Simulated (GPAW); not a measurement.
Planning a run of GPAW 26.7.0 on Rb2O (R-3m). The input:

```python
import json
import numpy as np
from gpaw.mpi import world
from ase import Atoms
from gpaw import GPAW, PW, FermiDirac

atoms = Atoms(['Rb', 'Rb', 'O'],
    cell=[[2.1624878425, 1.2485129380, 5.9389876522],
      [-2.1624878425, 1.2485129380, 5.9389876522],
      [0.0000000000, -2.4970258760, 5.9389876522]],
    scaled_positions=[[0.2618010000, 0.2618010000, 0.2618010000],
      [0.7381990000, 0.7381990000, 0.7381990000],
      [0.0000000000, 0.0000000000, 0.0000000000]],
    pbc=(True, True, True))
calc = GPAW(mode=PW(600),
    xc='LDA',
    kpts={'size': (6, 6, 6), 'gamma': True},
    occupations=FermiDirac(0.001),
    nbands=-7,
    convergence={'density': 1e-6, 'bands': -3},
    maxiter=100,
    txt='gs.txt')
atoms.calc = calc
res = {'energy': atoms.get_potential_energy()}
kpts = calc.get_ibz_k_points()
res['kpts'] = kpts
res['eigenvalues'] = [calc.get_eigenvalues(kpt=k) for k in range(len(kpts))]
res['n_electrons'] = calc.get_number_of_electrons()
calc.write('gs.gpw')

if world.rank == 0:
    with open('result.json', 'w') as f:
        json.dump(res, f, default=lambda x: x.tolist())
```

```sh
mpirun -n 4 gpaw python run.py
```

**Question.** How long will it take on 4 MPI ranks of Arm Neoverse V2, shared host, and how much memory?

It took 21 s; on shared hardware allow 10 s to 41 s. Peak host memory was 0.91 GiB.

[Paths, hosts, dates, memory and timing lines, banners, echoed tables and standing remarks are left out of the program output.]

[Logs are printed without paths, hosts, clocks, repeated set-up lines and the standing remarks that a program may print on its own settings, such as how far it seeks lower states.]

[Runs of the session that timed out or met a known fault of the program may be left out.]

[Hosts, paths, dates, database ids (printed as entryN), source tags and the programs' standing remarks are cut or masked in the printed files.]
